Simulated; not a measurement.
## What goes wrong in a band-gap calculation: InSe (R3m)

Aim: a reference run on InSe (R3m), then inputs with one mistake each.

Program: an electronic-structure code. Level of theory: DFT, r2SCAN, plane waves, PAW. Results are calculated unless marked as measured.

In doubt: too few empty bands were carried (step 5), so the values of those runs are not to be relied on.

### 1. The starting structure

It takes space group R3m (No. 160, trigonal). The conventional cell has a = 4.000 Å, b = 4.000 Å, c = 24.950 Å, α = 90.00°, β = 90.00°, γ = 120.00°. Nearest to In lie 3 Se at 2.64 Å and 1 In at 2.80 Å. Se has 3 In at 2.64 Å nearest. Se has 3 In at 2.64 Å nearest. Farther neighbours and most contacts between anions are not listed.

The cell and positions come from the Crystallography Open Database and are kept as given unless a step says otherwise. The default PAW set here is soft_2. Its files were made with PBE.

### 2. The sound run: r2SCAN bands

The cheap functional maps the bands first; the places of the edges decide which points the dearer methods must see.

Input file input.yaml:

```yaml
crystal:
  lattice:
    - [2.0, 1.1547005384, 8.3166666667]
    - [-2.0, 1.1547005384, 8.3166666667]
    - [0.0, -2.3094010768, 8.3166666667]
  atoms:
    - { symbol: In, position: [0.0, 0.0, 0.0] }
    - { symbol: In, position: [0.1122, 0.1122, 0.1122] }
    - { symbol: Se, position: [0.6155, 0.6155, 0.6155] }
    - { symbol: Se, position: [0.83, 0.83, 0.83] }
kpoints:
  mp_grid: { grid: [6, 6, 6] }
  band_path:
    path:
      - [[0.0, 0.0, 0.0], [-0.5, -0.5, -0.5], [-0.5, -0.17951802, -0.82048198]]
      - [[-0.17951802, 0.17951802, -0.5], [0.0, 0.0, -0.5], [0.0, 0.0, 0.0], [0.0, 0.33975901, -0.33975901]]
      - [[-0.33975901, 0.0, -0.66024099], [-0.5, 0.0, -0.5], [0.0, 0.0, 0.0]]
    npoints: 10
hamiltonian:
  xc: r2scan
scf:
  occupations: { method: fermi_dirac, width: 0.02 }
  n_extra_bands: 5
output:
  eigenvalues: true
  forces: true
  stress: true
  write_density: true
  write_potential: true
  elf: true
  volumetric_format: npy
```

Launch:

```
$ dft run input.yaml --threads 3 --pin off --max-ram 92160MiB --backend cuda --events-out ev --progress --plain --runs-dir out --devices 1 --max-vram 13GiB
```

Numbers of over 12 decimals in the logs are rounded to 6 here.

Log:

```text
basis.fft_grid_basis auto: the FFT boxes are laid along the combinations [[1, -1, 0], [0, 1, 0], [0, -1, 1]] of the cell's own vectors, 4.000, 8.631 and 4.000 Å long. The dense box has 30×64×30 points. Along the cell's own vectors, as sized, it would have 64×64×64, 4.55 times as many. Of the 6 symmetry operations that the crystal satisfies within crystal.symmetry.tolerance (time reversal apart; of a slab, those that  [...]
scf.n_extra_bands = 5 over 29 filled bands (N_el = 58.0): the run solves 34 bands
GPUs: using 1 of 1 available (devices: 1).
Engine: dft, x86_64-unknown-linux-gnu
Pseudopotentials: kind: paw
Pseudopotential: In, paw, valence charge 13, recommended cutoff 500 eV (meta_gga), In.paw
Pseudopotential: Se, paw, valence charge 16, recommended cutoff 500 eV (meta_gga), Se.paw
Functional definition: r2SCAN
  parameter k0 = 0.174
  parameter k1 = 0.065
  parameter a1 = 4.9479
  exchange = r2scan_x(k0 = k0, k1 = k1, a1 = a1)
  correlation = r2scan_c
device memory: the entry about to start is reckoned to put 2.7 GiB on a device that reports 60.1 GiB free (of which the cap on the GPU budget leaves the run 13.0 GiB)
GPU FFT provider: cuFFT
GPU libraries: cuBLAS 13.8.2, cuFFT 12.4.0, cuSOLVER 12.3.4
Crystal: 4 atoms, lattice volume = 115.239 Å³
Basis set: ecut = 500 eV, 2947 PW (Γ), FFT grids on a1−a2, a2, −a2+a3, exchange–correlation on 120×256×120 points (64 copies of the dense FFT grid, shifted against one another)
Bands: 34, of which v1, the nominal top of the filled ones, is band 29 counted from 1 (28 counted from 0)
Symmetry: 6 space group operations
Space group: R3m (ITA 160), of the structure as read, at distance tolerance 4.9e-5 Å
k-points: 32 of 216 (time reversal used)
Non-local potential: In, projectors of the file, l = 0: 2, l = 1: 2, l = 2: 2, l = 3: 2
Non-local potential: Se, projectors of the file, l = 0: 2, l = 1: 2, l = 2: 3, l = 3: 1
PAW form: soft (Blöchl's): semilocal exchange-correlation on the pseudo side does not see the compensation charge
PAW frozen core: In, regenerated for the run's functional (the file was generated under x = pbe(κ = 0.804, μ = 0.219515), c = pbe(β = 0.066725))
PAW frozen core: Se, regenerated for the run's functional (the file was generated under x = pbe(κ = 0.804, μ = 0.219515), c = pbe(β = 0.066725))
PAW one-centre angular grid: In, 590 points (default); XC on 289 of its mesh's 2783 points in the sphere
PAW one-centre angular grid: Se, 590 points (default); XC on 160 Gauss nodes
Initial density: superposition of atomic densities (neutral atoms: chi_scale 0, normalization atom), corrected by the library's trained network
Initial wavefunctions: pseudopotential atomic-orbital guess
GPU buffer pool allocated for 57600 grid points (all kernels)
[...]
SCF iter   2: F=—  HF=-22182.576352 eV  |F-HF|=—  |Δ(HF+E_count)|=   1.40e-2  Δρ=2.61e-3  dr2=5.61e-3  dr2_τ=2.10e-4  ethr=5.46e-5  ⟨swp⟩=3.2  Hψ=2295  notcnv=0
SCF iter   3: F=—  HF=-22182.576573 eV  |F-HF|=—  |Δ(HF+E_count)|=   2.21e-4  Δρ=6.45e-4  dr2=4.48e-4  dr2_τ=1.55e-5  ethr=9.66e-6  ⟨swp⟩=2.0  Hψ=1854  notcnv=0
SCF iter   4: F=—  HF=-22182.576731 eV  |F-HF|=—  |Δ(HF+E_count)|=   1.58e-4  Δρ=1.92e-4  dr2=4.63e-5  dr2_τ=1.64e-6  ethr=7.73e-7  ⟨swp⟩=2.4  Hψ=1967  notcnv=0
SCF iter   5: F=—  HF=-22182.576765 eV  |F-HF|=—  |Δ(HF+E_count)|=   3.41e-5  Δρ=5.32e-5  dr2=5.22e-6  dr2_τ=1.09e-7  ethr=7.98e-8  ⟨swp⟩=2.2  Hψ=1913  notcnv=0
SCF iter   6: F=—  HF=-22182.576767 eV  |F-HF|=—  |Δ(HF+E_count)|=   1.75e-6  Δρ=1.69e-5  dr2=6.71e-7  dr2_τ=1.33e-8  ethr=9.01e-9  ⟨swp⟩=2.0  Hψ=1312  notcnv=0
SCF iter   7: F=-22182.576767 eV  HF=-22182.576767 eV  |F-HF|=1.94e-8  |Δ(HF+E_count)|=   2.60e-7  Δρ=4.91e-6  dr2=3.70e-8  dr2_τ=2.87e-9  ethr=1.72e-10  ⟨swp⟩=11.0  Hψ=8744  notcnv=0
SCF 1 converged in 7 iterations: F = -22182.576767 eV  dr2 = 3.70e-8
[...]
device memory: the entry about to start is reckoned to put 2.3 GiB on a device that reports 50.5 GiB free (of which the cap on the GPU budget leaves the run 13.0 GiB)
NSCF: frozen V_eff on 73 k-points
SCF converged after 7 iterations
Free energy (F): -22182.576767 eV
Harris-Foulkes:  -22182.576767 eV  (|F-HF|=1.94e-8)
Internal energy: -22182.576767 eV  (E = F + TS)
E sigma→0 (E₀):  -22182.576767 eV
Fermi energy:    7.696299 eV
--- Per-component energies (eV) ---
  E_band       = -944.288149
  E_kinetic    = 723.469298
  E_local      = -7845.919894  (includes V_loc(G=0)·N_el)
  E_nonlocal   = -454.873217
  E_hartree    = 3622.618255
  E_xc         = -598.181300
  E_vxc        = -424.378505  (∫ρ·V_xc dr)
  E_paw        = -12219.653762  (= ΣΔE_a)
  E_vpaw       = -212.945644  (= ΣTr[D̂ρ^β])
  E_aug_tail   = -0.000398  (compensation charges beyond the density's cutoff)
  E_vtau       = 25.126693  (kinetic-family band-sum trace: ∫τ·v_τ [+ j·A + Jᵃ·Aᵃ] dr)
  E_ewald      = -5408.437302
  E_core_change = -1.598449  (= ΣΔE_core)
  E_smearing   = -0.000000  (= −TS)
  E_closure    = 0.000000  (closes the sum)
  Σ components = -22182.576767   (vs F -22182.576767, Δ=0.00e0)
--- Forces (eV/Å), atoms counted from 1 ---
  atom   1  In     0.00000000     0.00000000     0.08785700
  atom   2  In     0.00000000     0.00000000    -0.08420483
  atom   3  Se     0.00000000     0.00000000     0.07421249
  atom   4  Se    -0.00000000    -0.00000000    -0.07787101
  max |Σ_I F_I| component: 6.35e-6 eV/Å
--- Stress (GPa, compression-positive) ---
        1.464270       0.000000       0.000000
        0.000000       1.464270      -0.000000
        0.000000       0.000000       0.849142
  P = ⅓ Tr σ = 1.2592 GPa (12.592 kbar)
--- Band table (eV; the first three rows and the last of 32) ---
  k-point 0: bands = [... 25 lower, 5.8523, 5.8523, 5.9848, 5.9848, 9.3933, 9.8465, 11.9686, 11.9686, ... 1 higher]
  k-point 1: bands = [... 25 lower, 5.3801, 5.5220, 5.7045, 6.1544, 9.7617, 10.3717, 11.3957, 12.1916, ... 1 higher]
  k-point 2: bands = [... 25 lower, 5.0041, 5.1204, 5.1848, 5.9847, 9.0506, 9.6476, 11.3937, 11.9138, ... 1 higher]
  k-point 31: bands = [... 25 lower, 5.7809, 6.0642, 6.0642, 7.2879, 8.1047, 9.8974, 11.8717, 11.8717, ... 1 higher]
```

Run time: 12 s. Hardware: 1 × NVIDIA H100 80GB HBM3 (shared by 6 runs) with 3 threads of AMD EPYC 7R13 (Zen 3), shared host; peak memory 1.2 GiB; 6.1 s of CPU time.

In the SCF lines HF is the Harris–Foulkes energy and dr2 the Hartree energy of the density residual, in eV; the loop may stop once dr2 is under the threshold and the program's other checks hold. Hψ counts applications of the Hamiltonian.

Numbers from this step:

- pressure: 1.259 GPa
- filled bands: 29
- gap: 0.8167 eV
- valence top at: T
- conduction bottom at: T
- least direct gap: 0.8167 eV

The gap is direct, at (-0.500, -0.500, -0.500).

### 3. Faulty input 1

input.yaml, the sections that differ from step 2:

```yaml
kpoints:
  mp_grid: { grid: [6, 6, 6] }
scf:
  occupations: { method: fixed }
  n_extra_bands: 5
  mixing_beta: 0.3
output:
  eigenvalues: true
  forces: true
  stress: true
# crystal, hamiltonian: as in step 2
```

Launch:

```
$ dft run input.yaml --threads 3 --pin off --max-ram 92160MiB --backend cpu --events-out ev --progress --plain --runs-dir out
```

Log:

```text
Error: YAML parse error: error: line 18 column 3: unknown field `mixing_beta`, expected one of max_iter, algorithm, n_extra_bands, self_checks, convergence, lower_state_search, omitted_lower_state_checks, lower_solution_reach, mixing, occupations, eigensolver, initial_density, exx
  --> <input>:18:3
   |
16 |   occupations: { method: fixed }
17 |   n_extra_bands: 5
18 |   mixing_beta: 0.3
   |   ^ unknown field `mixing_beta`, expected one of max_iter, algorithm, n_extra_bands, self_checks, convergence, lower_state_search, omitted_lower_state_checks, lower_solution_reach, mixing, occupations, eigensolver, initial_density, exx
19 | output:
20 |   eigenvalues: true
   |
```

Elapsed: 0.08 s, on 3 threads; peak memory 0.025 GiB.

**Question.** What is the fault?

The run ended with an error.

The program's message: “Error: YAML parse error: error: line 18 column 3: unknown field `mixing_beta`, expected one of max_iter, algorithm, n_extra_bands, self_checks, convergence, lower_state_search, omitted_lower_state_che …”

The fault: a key or word of another program. The word belongs to another program; here the wavefunction cutoff is basis.ecutwfc, the mesh kpoints.mp_grid and the screened hybrid hse06.

### 4. Faulty input 2

Edit input.yaml of step 3 so:

```diff
@@ -11,3 +11,3 @@
 kpoints:
-  mp_grid: { grid: [6, 6, 6] }
+  mp_grid: { grid: [1, 1, 1] }
 hamiltonian:
@@ -15,5 +15,4 @@
 scf:
-  occupations: { method: fixed }
+  occupations: { method: fermi_dirac, width: 0.02 }
   n_extra_bands: 5
-  mixing_beta: 0.3
 output:
```

Launch:

```
$ dft run input.yaml --threads 3 --pin off --max-ram 92160MiB --backend cuda --events-out ev --progress --plain --runs-dir out --devices 1 --max-vram 13GiB
```

Log:

```text
[...]
GPUs: using 1 of 1 available (devices: 1).
[...]
GPU FFT provider: cuFFT
GPU libraries: cuBLAS 13.8.2, cuFFT 12.4.0, cuSOLVER 12.3.4
Crystal: 4 atoms, lattice volume = 115.239 Å³
Basis set: ecut = 500 eV, 2947 PW (Γ), FFT grids on a1−a3, a2−a3, a3, exchange–correlation on 120×120×256 points (64 copies of the dense FFT grid, shifted against one another)
Bands: 34, of which v1, the nominal top of the filled ones, is band 29 counted from 1 (28 counted from 0)
[... 1 set-up line left out ...]
[...]
k-points: 1
[...]
GPU buffer pool allocated for 57600 grid points (all kernels)
[...]
SCF iter   1: F=—  HF=-22172.509399 eV  |F-HF|=—  |Δ(HF+E_count)|=         —  Δρ=4.29e-2  dr2=4.38e0  dr2_τ=1.16e-1  ethr=1.77e-3  ⟨swp⟩=8.0  Hψ=155  notcnv=0
[...]
SCF iter  10: F=-22171.812713 eV  HF=-22171.812713 eV  |F-HF|=8.09e-9  |Δ(HF+E_count)|=   5.98e-8  Δρ=2.81e-6  dr2=1.79e-8  dr2_τ=5.53e-10  ethr=1.72e-10  ⟨swp⟩=11.0  Hψ=163  notcnv=0
SCF 1 converged in 10 iterations: F = -22171.812713 eV  dr2 = 1.79e-8
[...]
SCF converged after 10 iterations
Free energy (F): -22171.812713 eV
[...]
Internal energy: -22171.812713 eV  (E = F + TS)
E sigma→0 (E₀):  -22171.812713 eV
Fermi energy:    8.382878 eV
[...]
--- Forces (eV/Å), atoms counted from 1 ---
  atom   1  In     0.00000000     0.00000000     0.40880076
  atom   2  In    -0.00000000    -0.00000000    -0.43972318
  atom   3  Se    -0.00000000    -0.00000000    -2.91300294
  atom   4  Se     0.00000000     0.00000000     2.94393216
  max |Σ_I F_I| component: 6.80e-6 eV/Å
--- Stress (GPa, compression-positive) ---
       20.652083       0.000000       0.000000
        0.000000      20.652083      -0.000000
        0.000000      -0.000000      19.178634
  P = ⅓ Tr σ = 20.1609 GPa (201.609 kbar)
--- Band table (eV) ---
  k-point 0: bands = [... 25 lower, 6.7718, 6.7718, 6.8466, 6.8466, 9.9049, 10.1796, 11.8453, 11.8453, ... 1 higher]
```

Wall time 3.7 s (1 × NVIDIA H100 80GB HBM3 (shared by 6 runs) with 3 threads); peak memory 0.87 GiB.

It printed:

* Fermi energy: 8.383 eV
* pressure: 20.16 GPa
* gap: 3.058 eV
* least direct gap: 3.058 eV

What is the fault?

The run ended normally, though the input holds a fault or crude settings.

The fault: gap read at the zone centre alone. One k point gives a poor density, and only the levels at Γ. The gap by band count reads 3.06 eV against 0.82 eV.

### 5. Faulty input 3

input.yaml, the sections that differ from step 4:

```yaml
kpoints:
  mp_grid: { grid: [6, 6, 6] }
  band_path:
    path:
      - [0.0, 0.0, 0.0]
      - [-0.5, -0.5, -0.5]
      - [-0.5, -0.17951802, -0.82048198]
      - [-0.17951802, 0.17951802, -0.5]
      - [0.0, 0.0, -0.5]
      - [0.0, 0.33975901, -0.33975901]
      - [-0.33975901, 0.0, -0.66024099]
      - [-0.5, 0.0, -0.5]
    npoints: 1
scf:
  occupations: { method: fermi_dirac, width: 1.5 }
  n_extra_bands: 16
# crystal, hamiltonian, output: as in step 4
```

Log:

```text
[...]
GPUs: using 1 of 1 available (devices: 1).
[...]
GPU FFT provider: cuFFT
GPU libraries: cuBLAS 13.8.2, cuFFT 12.4.0, cuSOLVER 12.3.4
Crystal: 4 atoms, lattice volume = 115.239 Å³
Basis set: ecut = 500 eV, 2947 PW (Γ), FFT grids on a1−a3, a2−a3, a3, exchange–correlation on 120×120×256 points (64 copies of the dense FFT grid, shifted against one another)
Bands: 45, of which v1, the nominal top of the filled ones, is band 29 counted from 1 (28 counted from 0)
[... 1 set-up line left out ...]
[...]
k-points: 32 of 216 (time reversal used)
[...]
GPU buffer pool allocated for 57600 grid points (all kernels)
[...]
SCF iter   1: F=—  HF=-22187.245953 eV  |F-HF|=—  |Δ(HF+E_count)|=         —  Δρ=1.08e-2  dr2=4.11e-1  dr2_τ=1.15e-2  ethr=1.77e-3  ⟨swp⟩=9.2  Hψ=7039  notcnv=0
[...]
SCF iter   7: F=-22187.195948 eV  HF=-22187.195948 eV  |F-HF|=1.11e-8  |Δ(HF+E_count)|=   3.22e-7  Δρ=5.44e-6  dr2=2.94e-8  dr2_τ=2.22e-9  ethr=1.72e-10  ⟨swp⟩=7.2  Hψ=6356  notcnv=0
WARN: the highest band holds 1.431e-3 of 2 at k-index 31, k = (-0.5000, -0.5000, -0.5000), over the threshold 1e-3 (by scf.eigensolver.empty_state_threshold) — raise scf.n_extra_bands (try 71 bands in all)
SCF 1 converged in 7 iterations: F = -22187.195948 eV  dr2 = 2.94e-8
[...]
NSCF: frozen V_eff on 8 k-points
SCF converged after 7 iterations
Free energy (F): -22187.195948 eV
[...]
Internal energy: -22175.040924 eV  (E = F + TS)
E sigma→0 (E₀):  -22181.118436 eV
Entropy (-TS):   -12.155024 eV (-3038.756 meV/atom)
Fermi energy:    7.687658 eV
[...]
--- Forces (eV/Å), atoms counted from 1 ---
  atom   1  In     0.00000000     0.00000000     0.63483687
  atom   2  In    -0.00000000    -0.00000000    -0.62643391
  atom   3  Se    -0.00000000    -0.00000000    -1.21155959
  atom   4  Se     0.00000000     0.00000000     1.20319802
  max |Σ_I F_I| component: 4.14e-5 eV/Å
--- Stress (GPa, compression-positive) ---
        9.194795       0.000000       0.000000
        0.000000       9.194795       0.000000
        0.000000       0.000000       8.373924
  P = ⅓ Tr σ = 8.9212 GPa (89.212 kbar)
--- Band table (eV; the first three rows and the last of 32) ---
  k-point 0: bands = [... 25 lower, 5.5434, 5.5434, 5.6912, 5.6912, 9.1772, 9.7360, 11.9954, 11.9954, ... 12 higher]
  k-point 1: bands = [... 25 lower, 5.1238, 5.2295, 5.4303, 5.9735, 9.5581, 10.3566, 11.3038, 12.1512, ... 12 higher]
  k-point 2: bands = [... 25 lower, 4.7312, 4.8817, 4.9407, 5.8451, 9.0522, 9.5092, 11.3326, 11.8364, ... 12 higher]
  k-point 31: bands = [... 25 lower, 5.4812, 5.7603, 5.7603, 7.0521, 7.9299, 9.7663, 11.8915, 11.8915, ... 12 higher]
```

Wall time 9.5 s (1 × NVIDIA H100 80GB HBM3 (shared by 6 runs) with 3 threads); peak memory 1.1 GiB.

It printed:

| Property | Result |
| --- | --- |
| Fermi energy | 7.688 eV |
| pressure | 8.921 GPa |
| gap | 0.8778 eV |
| least direct gap | 0.8778 eV |

**Question.** What is wrong here?

The run ended normally, though the input holds a fault or crude settings.

The fault: smearing of electronvolts. Such a width moves electrons across the gap and changes the density. The gap by band count reads 0.88 eV against 0.82 eV.

### 6. Faulty input 4

Edit input.yaml of step 5 so:

```diff
@@ -26,4 +26,5 @@
 scf:
-  occupations: { method: fermi_dirac, width: 1.5 }
-  n_extra_bands: 16
+  occupations: { method: fermi_dirac, width: 0.05 }
+  n_extra_bands: 5
+  max_iter: 60
 output:
@@ -32 +33,6 @@
   stress: true
+  write_density: true
+  write_potential: true
+  elf: true
+  volumetric_format: npy
+total_charge: 1
```

Log:

```text
[...]
GPUs: using 1 of 1 available (devices: 1).
[...]
GPU FFT provider: cuFFT
GPU libraries: cuBLAS 13.8.2, cuFFT 12.4.0, cuSOLVER 12.3.4
Crystal: 4 atoms, lattice volume = 115.239 Å³
Basis set: ecut = 500 eV, 2947 PW (Γ), FFT grids on a1−a2, a2, −a2+a3, exchange–correlation on 120×256×120 points (64 copies of the dense FFT grid, shifted against one another)
Bands: 34, of which v1, the nominal top of the filled ones, is band 29 counted from 1 (28 counted from 0)
[... 1 set-up line left out ...]
[...]
k-points: 32 of 216 (time reversal used)
[...]
GPU buffer pool allocated for 57600 grid points (all kernels)
[...]
SCF iter   1: F=—  HF=-22190.205420 eV  |F-HF|=—  |Δ(HF+E_count)|=         —  Δρ=4.78e-2  dr2=2.94e0  dr2_τ=1.85e-2  ethr=1.77e-3  ⟨swp⟩=6.7  Hψ=4823  notcnv=0
[...]
SCF iter   9: F=-22188.940457 eV  HF=-22188.940457 eV  |F-HF|=2.91e-11  |Δ(HF+E_count)|=   1.82e-7  Δρ=2.26e-6  dr2=8.78e-9  dr2_τ=2.25e-10  ethr=1.75e-10  ⟨swp⟩=16.3  Hψ=10386  notcnv=0
SCF 1 converged in 9 iterations: F = -22188.940457 eV  dr2 = 8.78e-9
[...]
SCF converged after 9 iterations
Free energy (F): -22188.940457 eV
[...]
Internal energy: -22188.924384 eV  (E = F + TS)
E sigma→0 (E₀):  -22188.932421 eV
Entropy (-TS):   -0.016073 eV (-4.018 meV/atom)
Fermi energy:    5.965323 eV
[...]
--- Forces (eV/Å), atoms counted from 1 ---
  atom   1  In    -0.00000000    -0.00000000    -0.93143564
  atom   2  In     0.00000000     0.00000000     0.94797213
  atom   3  Se     0.00000000     0.00000000     0.52220664
  atom   4  Se    -0.00000000    -0.00000000    -0.53877628
  max |Σ_I F_I| component: 3.32e-5 eV/Å
--- Stress (GPa, compression-positive) ---
        2.846158       0.000000       0.000000
        0.000000       2.846158       0.000000
        0.000000       0.000000      -0.513439
  P = ⅓ Tr σ = 1.7263 GPa (17.263 kbar)
--- Band table (eV; the first three rows and the last of 32) ---
  k-point 0: bands = [... 25 lower, 5.8065, 5.8065, 5.9387, 5.9387, 9.4109, 10.0129, 12.1084, 12.1084, ... 1 higher]
  k-point 1: bands = [... 25 lower, 5.3317, 5.4937, 5.6718, 6.1095, 9.7516, 10.5350, 11.5002, 12.3076, ... 1 higher]
  k-point 2: bands = [... 25 lower, 4.9960, 5.0418, 5.1745, 5.9291, 9.2204, 9.6896, 11.5802, 12.0575, ... 1 higher]
  k-point 31: bands = [... 25 lower, 5.7384, 6.0142, 6.0142, 7.1621, 8.1843, 10.0621, 12.0146, 12.0146, ... 1 higher]
```

Elapsed: 8.3 s, on 1 × NVIDIA H100 80GB HBM3 (shared by 6 runs) with 3 threads; peak memory 1.2 GiB; 8.1 s of CPU time.

It printed:

```
Fermi energy : 5.965 eV
pressure     : 1.726 GPa
```

Q: What is wrong here?

The run ended normally, though the input holds a fault or crude settings.

The fault: a charged cell. The added or removed charge fills or empties states, and the cell is no longer the neutral crystal; it is another system.

### 7. Results

| Property | Result |
| --- | --- |
| sound run | gap 0.82 eV |
| a key or word of another program | refused |
| gap read at the zone centre alone | converged, gap 3.06 eV |
| smearing of electronvolts | converged, gap 0.88 eV |
| a charged cell | converged |

2 of the 4 faulty inputs ran to the end and printed a gap: a normal exit is no proof of a sound input, and warnings, forces and pressure in the log are worth a look.

[Paths, hosts, dates, memory and timing lines, banners, echoed tables and standing remarks are left out of the program output.]

[Logs are printed without paths, hosts, clocks, repeated set-up lines and the standing remarks that a program may print on its own settings, such as how far it seeks lower states.]

[Runs of the session that timed out or met a known fault of the program may be left out.]

[Cells called generated may have been cut or substituted from an entry of the Crystallography Open Database or the Materials Project.]

[Hosts, paths, dates, database ids (printed as entryN), source tags and the programs' standing remarks are cut or masked in the printed files.]
